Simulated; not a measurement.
# From PBEsol to G0W0: V2O5 (layers cut from the bulk crystal)

Aim: the quasiparticle gap of V2O5 (layers cut from the bulk crystal), starting from PBEsol.

Method: PBEsol, then G0W0 on it, plane waves, PAW.

Most raw output is cut from this account.

### 1. The structure

The cell holds 14 atoms: 10 O and 4 V. Its edges and angles: a = 6.290 Å, b = 6.597 Å, c = 36.400 Å, α = 90.0°, β = 90.0°, γ = 75.9°. It derives from V2O5. Vacuum lies along c.

The start is a generated structure, not a measured one. The Coulomb interaction is cut off across the vacuum.

The logs state that the PAW files were generated under PBE.

### 2. Relaxation

The structure is relaxed first.

This step: DFT, PBEsol-D3(BJ), plane waves, PAW; PAW set soft_1.

File input.yaml:

```yaml
crystal:
  lattice:
    - [6.2899, 0.0, 0.0]
    - [1.605672, 6.39885, 0.0]
    - [0.0, 0.0, 36.4]
  atoms:
    - { symbol: O, position: [0.64057515, 0.88183521, 0.4368857387] }
    - { symbol: O, position: [0.98444859, 0.30900346, 0.4474940094] }
    - { symbol: O, position: [0.00720095, 0.87629361, 0.4789704602] }
    - { symbol: V, position: [0.71238892, 0.88142322, 0.4790411513] }
    - { symbol: V, position: [0.87507333, 0.33874839, 0.4877449922] }
    - { symbol: O, position: [0.66200149, 0.18602404, 0.4927864501] }
    - { symbol: O, position: [0.75850723, 0.60900515, 0.4950022037] }
    - { symbol: O, position: [0.33786889, 0.52601704, 0.5049977963] }
    - { symbol: O, position: [0.43437462, 0.94899815, 0.5072135499] }
    - { symbol: V, position: [0.22130279, 0.79627381, 0.5122550078] }
    - { symbol: V, position: [0.3839872, 0.25359897, 0.5209588487] }
    - { symbol: O, position: [0.08917516, 0.25872858, 0.5210295398] }
    - { symbol: O, position: [0.11192752, 0.82601873, 0.5525059906] }
    - { symbol: O, position: [0.45580096, 0.25318698, 0.5631142613] }
  periodic: [true, true, false]
kpoints:
  mp_grid: { grid: [4, 4, 1] }
hamiltonian:
  xc: pbesol
  dispersion: d3bj
  pseudopotentials: { kind: paw, paw: { folder: soft_1 }, xc_functional: pbe }
scf:
  occupations: { method: fermi_dirac, width: 0.02 }
relax:
  f_tol: 0.01
  max_steps: 100
  cell: {}
output:
  write_density: true
  write_potential: true
  elf: true
  volumetric_format: npy
```

Run with:

```sh
$ dft run input.yaml --threads 2 --pin off --max-ram 73728MiB --backend cuda --events-out ev --progress --plain --runs-dir out --devices 1 --max-vram 13GiB
```

Run time: 44 s. Hardware: 1 × NVIDIA H100 80GB HBM3 (shared by 6 runs) with 2 threads of AMD EPYC 7R13 (Zen 3), shared host; peak memory 1.3 GiB; 46 s of CPU time.

Step by step:

| step | energy less that of the first step (eV) | largest force component (eV/Å) | volume (Å³) |
| --- | --- | --- | --- |
| 1 | 0.0000 | 1.8309 | 1465.03 |
| 2 | -0.3266 | 0.7771 | 1433.59 |
| 3 | -0.3986 | 0.0999 | 1410.07 |
| 4 | -0.3997 | 0.0597 | 1411.39 |
| 5 | -0.4008 | 0.0333 | 1412.29 |
| 6 | -0.3990 | 0.0899 | 1417.86 |
| 7 | -0.3997 | 0.0275 | 1418.43 |
| 8 | -0.3995 | 0.0181 | 1418.98 |
| 9 | -0.3998 | 0.0134 | 1418.58 |
| 10 | -0.3996 | 0.0051 | 1419.19 |
| 11* | -0.3850 | 0.0051 | 1419.19 |
| 12 | -0.3869 | 0.0165 | 1415.05 |
| 13 | -0.3869 | 0.0045 | 1415.25 |
| 14* | -0.3851 | 0.0046 | 1415.25 |

Relaxation steps marked * repeat the geometry before them on a plane-wave basis chosen anew for their cell, so energy and pressure can jump there.

The run keeps the 2 symmetry operations that it works with, so distortions that break them were not tested.

| cell as run | before | after | change |
| --- | --- | --- | --- |
| a (Å) | 6.290 | 6.232 | -0.9 % |
| b (Å) | 6.597 | 6.445 | -2.3 % |
| γ (°) | 75.91 | 75.45 | -0.6 % |

The atoms that moved most (Å, along periodic axes as changes of fractional coordinates times the final cell, across vacuum about the mean position):

| atom | dx | dy | dz | length |
| --- | --- | --- | --- | --- |
| O13 | 0.123 | 0.013 | -0.007 | 0.124 |
| O2 | -0.123 | -0.013 | 0.007 | 0.124 |
| O1 | 0.095 | 0.022 | 0.034 | 0.103 |
| O14 | -0.095 | -0.022 | -0.034 | 0.103 |
| O3 | 0.014 | 0.015 | 0.048 | 0.052 |
| O12 | -0.014 | -0.015 | -0.048 | 0.052 |
| V11 | -0.044 | -0.010 | -0.011 | 0.047 |
| V4 | 0.044 | 0.010 | 0.011 | 0.047 |

The relaxed structure:

```cif
data_structure
_symmetry_space_group_name_H-M 'P 1'
_symmetry_Int_Tables_number 1
_cell_length_a 6.2321
_cell_length_b 6.4453
_cell_length_c 36.4000
_cell_angle_alpha 90.000
_cell_angle_beta 90.000
_cell_angle_gamma 75.453
_cell_volume 1415.25
loop_
_atom_site_label
_atom_site_type_symbol
_atom_site_fract_x
_atom_site_fract_y
_atom_site_fract_z
_atom_site_occupancy
O1 O 0.65486 0.88534 0.43782 1
O2 O 0.96525 0.30702 0.44769 1
O3 O 0.00881 0.87875 0.48029 1
V4 V 0.71911 0.88301 0.47934 1
V5 V 0.86860 0.33769 0.48784 1
O6 O 0.65962 0.18688 0.49387 1
O7 O 0.75839 0.61008 0.49546 1
O8 O 0.33799 0.52494 0.50454 1
O9 O 0.43676 0.94814 0.50613 1
V10 V 0.22777 0.79733 0.51216 1
V11 V 0.37726 0.25201 0.52066 1
O12 O 0.08757 0.25627 0.51971 1
O13 O 0.13113 0.82800 0.55231 1
O14 O 0.44152 0.24969 0.56218 1
```

The program's warnings for this run: band table not solved further; xc potential rough in thin density.

### 3. Bands along the symmetry lines

Levels along a band path and on the mesh show where this functional puts the band edges.

This step: DFT, PBEsol, plane waves, PAW; PAW set soft_1.

The cell differs from the one that the last finished run ended in (c 36.400 → 32.300 Å).

File input.yaml:

```yaml
crystal:
  lattice:
    - [6.2321272406, 0.0138519239, 0.0]
    - [1.6050157544, 6.2422893518, 0.0]
    - [0.0, 0.0, 32.3]
  atoms:
    - { symbol: O, position: [0.6548563055, 0.8853358069, 0.4299229422] }
    - { symbol: O, position: [0.9652492083, 0.307019585, 0.4410496874] }
    - { symbol: O, position: [0.0088111111, 0.8787485282, 0.4777852016] }
    - { symbol: V, position: [0.7191148331, 0.8830084327, 0.4767225207] }
    - { symbol: V, position: [0.8686038878, 0.3376915269, 0.486295923] }
    - { symbol: O, position: [0.659620787, 0.1868788248, 0.4930962243] }
    - { symbol: O, position: [0.7583868568, 0.6100831308, 0.4948866658] }
    - { symbol: O, position: [0.3379892575, 0.5249390607, 0.5051133342] }
    - { symbol: O, position: [0.4367553273, 0.9481433666, 0.5069037757] }
    - { symbol: V, position: [0.2277722265, 0.7973306645, 0.513704077] }
    - { symbol: V, position: [0.3772612812, 0.2520137588, 0.5232774793] }
    - { symbol: O, position: [0.0875650032, 0.2562736632, 0.5222147984] }
    - { symbol: O, position: [0.131126906, 0.8280026064, 0.5589503126] }
    - { symbol: O, position: [0.4415198088, 0.2496863845, 0.5700770578] }
  periodic: [true, true, false]
kpoints:
  mp_grid: { grid: [4, 4, 1] }
  band_path:
    path: [[0, 0, 0], [0.5, 0, 0], [0.5, 0.5, 0], [0, 0.5, 0], [0, 0, 0]]
    npoints: 10
hamiltonian:
  xc: pbesol
  pseudopotentials: { kind: paw, paw: { folder: soft_1 }, xc_functional: pbe }
scf:
  occupations: { method: fermi_dirac, width: 0.02 }
  n_extra_bands: 8
output:
  eigenvalues: true
  forces: true
  stress: true
  write_density: true
  write_potential: true
  elf: true
  volumetric_format: npy
```

The job ended after 16 s (1 × NVIDIA H100 80GB HBM3 (shared by 6 runs) with 2 threads; peak memory 1.5 GiB; 18 s of CPU time).

This step gave:

```
filled bands                    : 56
gap                             : 2.293 eV
valence top at                  : S
conduction bottom at            : k = (0.500, 0.400, 0.000)
least direct gap                : 2.302 eV
cell height                     : 32.3 Å
thickness between outer atoms   : 4.527 Å
ionisation potential (top face) : 8.878 eV
electron affinity (top face)    : 6.586 eV
```

Over mesh and path the gap is 2.293 eV, from k = (0.500, 0.500, 0.000) to k = (0.500, 0.400, 0.000). The least direct gap found is 2.302 eV, at k = (0.500, 0.450, 0.000). On the 4×4×1 mesh alone the same run gives 2.310 eV, so that mesh misses an edge of PBEsol: 2.310 − 2.293 = +0.017 eV. The program's warnings for this run: xc potential rough in thin density.

The electronic bands at the labelled points (eV, zero at the top of the highest nominally filled band):

| point | band 53 | band 54 | band 55 | band 56 | band 57 | band 58 | band 59 | band 60 |
| --- | --- | --- | --- | --- | --- | --- | --- | --- |
| Γ | -0.44 | -0.31 | -0.15 | -0.10 | 2.68 | 2.71 | 3.70 | 3.72 |
| halfway | -0.50 | -0.31 | -0.14 | -0.07 | 2.54 | 2.60 | 3.52 | 3.65 |
| X | -0.47 | -0.37 | -0.09 | -0.05 | 2.39 | 2.48 | 3.46 | 3.53 |
| halfway | -0.42 | -0.31 | -0.14 | -0.08 | 2.32 | 2.44 | 3.44 | 3.61 |
| S | -0.45 | -0.27 | -0.21 | 0.00 | 2.31 | 2.32 | 3.43 | 3.62 |
| halfway | -0.40 | -0.34 | -0.17 | -0.05 | 2.43 | 2.47 | 3.59 | 3.72 |
| Y | -0.54 | -0.28 | -0.13 | -0.05 | 2.59 | 2.62 | 3.66 | 3.79 |
| halfway | -0.52 | -0.29 | -0.08 | -0.06 | 2.64 | 2.66 | 3.57 | 3.77 |
| Γ | -0.44 | -0.31 | -0.15 | -0.10 | 2.68 | 2.71 | 3.70 | 3.72 |

ELF in the ca plane at fractional y = 0.250, with atoms of V and O within 0.2 Å of it. It is the smooth field of the valence electrons, not physical close to the nuclei.

Ten even steps from '0' (0.00) to '9' (0.85), each cell a mean:
```
00000000000000002589887354258863000000000000
00000000000000001479995477312321000000000000
00000000000000000246762254200000000000000000
00000000000000000012321134331000000000000000
00000000000000000000002578873000000000000000
00000000000000000000015898984002332100000000
00000000000000000000015899972136775310000000
00000000000000000000004788731269998520000000
00000000000000000000001343245378799631000000
00000000000000000000000001588567599731000000
00000000000000000000000002788658898520000000
00000000000000000000000001577536886310000000
00000000000000000000000001233212332100000000
00000000000000000123321014777631000000000000
00000000000000000256764126977973000000000000
00000000000000001479997315966984100000000000
00000000000000002589998312799984100000000000
```
Columns run along c (16.0 Å, from fractional 0.21 to 0.71 of the cell), rows up along a (6.2 Å). Atoms in or near the plane, at fractional coordinates: V at (0.52, 0.38), O at (0.52, 0.09), O at (0.57, 0.44).

Electrostatic potential energy in the ca plane at fractional y = 0.250, with atoms of V and O within 0.2 Å of it. With pseudopotentials it is smooth inside the atoms' cores, unlike the true potential.

Ten even steps from '0' (-45 eV) to '9' (0 eV), each cell a mean:
```
99999999999999999994004301478999999999999999
99999999999999999998556100278999999999999999
99999999999999999999987300378999999999999999
99999999999999999999998644689999999999999999
99999999999999999999998853589999999999999999
99999999999999999999999820289999999999999999
99999999999999999999999831378899999999999999
99999999999999999999999986666786479999999999
99999999999999999999999987410340028999999999
99999999999999999999999986100010017999999999
99999999999999999999999985000022149999999999
99999999999999999999999986200057799999999999
99999999999999999999999988632478999999999999
99999999999999999999999998743689999999999999
99999999999999999999999998400389999999999999
99999999999999999998668887300289999999999999
99999999999999999995116755511699999999999999
```
Columns run along c (16.0 Å, from fractional 0.21 to 0.71 of the cell; values clipped at the 3rd and 97th percentile), rows up along a (6.2 Å). Atoms in or near the plane, at fractional coordinates: V at (0.52, 0.38), O at (0.52, 0.09), O at (0.57, 0.44).

### 4. G0W0 on the 4×4×1 mesh

G0W0 replaces the xc potential by a self-energy built once from the orbitals of the start. Levels are corrected in the window of bands that the input names, at points of the mesh.

This step: G0W0 on PBEsol, plane waves, PAW; PAW set soft_1.

Changes to input.yaml since step 3:

```diff
@@ -23,5 +23,2 @@
   mp_grid: { grid: [4, 4, 1] }
-  band_path:
-    path: [[0, 0, 0], [0.5, 0, 0], [0.5, 0.5, 0], [0, 0.5, 0], [0, 0, 0]]
-    npoints: 10
 hamiltonian:
@@ -30,11 +27,9 @@
 scf:
-  occupations: { method: fermi_dirac, width: 0.02 }
-  n_extra_bands: 8
-output:
-  eigenvalues: true
-  forces: true
-  stress: true
-  write_density: true
-  write_potential: true
-  elf: true
-  volumetric_format: npy
+  occupations: { method: fixed }
+  convergence: { dr2_threshold: 1.0e-10 }
+gw:
+  n_empty_bands: 1494
+  ecut_chi: 65.0
+  qp_bands: [v4, c4]
+  qp_kpoints: band_edges
+  screening: { model: contour_deformation }
```

It took 2.7 min on 1 × NVIDIA H100 80GB HBM3 (shared by 6 runs) with 2 threads; peak memory 12 GiB.

This step gave:

- bands summed: 1550
- plane waves in the screening matrix: 1481
- q-points in the mesh: 16
- G0W0 gap over the corrected points: 4.867 eV
- k of the valence top: -0.5, -0.5, 0
- k of the conduction bottom: -0.5, -0.5, 0
- starting gap on the mesh: 2.310 eV
- Z at the valence top: 0.7079
- Z at the conduction bottom: 0.7102
- least direct G0W0 gap over the corrected points: 4.867 eV

Over all 10 irreducible mesh points the G0W0 gap is 4.867 eV, direct, at k = (-0.500, -0.500, 0.000). The PBEsol gap of this run on the mesh is 2.310 eV. The two states that bound the G0W0 gap lie that far apart at the start, so the correction of the gap is 4.867 − 2.310 = +2.557 eV. The program's warnings for this run: metallic iterate. The program marks 40 of the 80 corrected levels as in doubt (energies apart), among them the conduction bottom.

Labels follow the order of the start: v1 is the top filled band, c1 the lowest empty one; levels that stay degenerate share a row, the window can cut a multiplet, doubted levels are not marked in this list, bands outside the window were not corrected, and the list may be a part of the corrected levels. Levels before and after the correction, in eV, zero at the valence-band top of each column:

|  | conduction bottom | valence top |
| --- | --- | --- |
| Kohn-Sham | 2.31 | 0.00 |
| G0W0 | 4.87 | 0.00 |

|  | level | occupation | energy (eV) |
| --- | --- | --- | --- |
| Kohn-Sham | (-0.5 -0.5 0) v4 | 2 | -0.452 |
| Kohn-Sham | (-0.5 -0.5 0) v3 | 2 | -0.266 |
| Kohn-Sham | (-0.5 -0.5 0) v2 | 2 | -0.209 |
| Kohn-Sham | (-0.5 -0.5 0) v1 | 2 | 0.000 |
| Kohn-Sham | (-0.5 -0.5 0) c1 | 0 | 2.310 |
| Kohn-Sham | (-0.5 -0.5 0) c2 | 0 | 2.315 |
| Kohn-Sham | (-0.5 -0.5 0) c3 | 0 | 3.430 |
| Kohn-Sham | (-0.5 -0.5 0) c4 | 0 | 3.619 |
| G0W0 | (-0.5 -0.5 0) v4 | 2 | -0.600 |
| G0W0 | (-0.5 -0.5 0) v3 | 2 | -0.427 |
| G0W0 | (-0.5 -0.5 0) v2 | 2 | -0.340 |
| G0W0 | (-0.5 -0.5 0) v1 | 2 | 0.000 |
| G0W0 | (-0.5 -0.5 0) c1 | 0 | 4.867 |
| G0W0 | (-0.5 -0.5 0) c2 | 0 | 4.872 |
| G0W0 | (-0.5 -0.5 0) c3 | 0 | 6.038 |
| G0W0 | (-0.5 -0.5 0) c4 | 0 | 6.184 |

The parts of the quasiparticle energy for the two states that bound the G0W0 gap, in eV on the run's own scale (QP = start + Σx + Σc − Vxc, with Σc at the quasiparticle energy):

| edge | k | band | start | Σx | Σc | Vxc | Z | QP |
| --- | --- | --- | --- | --- | --- | --- | --- | --- |
| valence top | (-0.500, -0.500, 0.000) | 56 | −8.878 | −25.368 | 3.917 | −20.910 | 0.708 | −9.419 |
| conduction bottom | (-0.500, -0.500, 0.000) | 57 | −6.568 | −15.641 | −6.222 | −23.878 | 0.710 | −4.552 |

[end of part 1 of 2]

[Paths, hosts, dates, memory and timing lines, banners, echoed tables and standing remarks are left out of the program output.]

[Logs are printed without paths, hosts, clocks, repeated set-up lines and the standing remarks that a program may print on its own settings, such as how far it seeks lower states.]

[Runs of the session that timed out or met a known fault of the program may be left out.]

[Cells called generated may have been cut or substituted from an entry of the Crystallography Open Database or the Materials Project.]

[Hosts, paths, dates, database ids (printed as entryN), source tags and the programs' standing remarks are cut or masked in the printed files.]
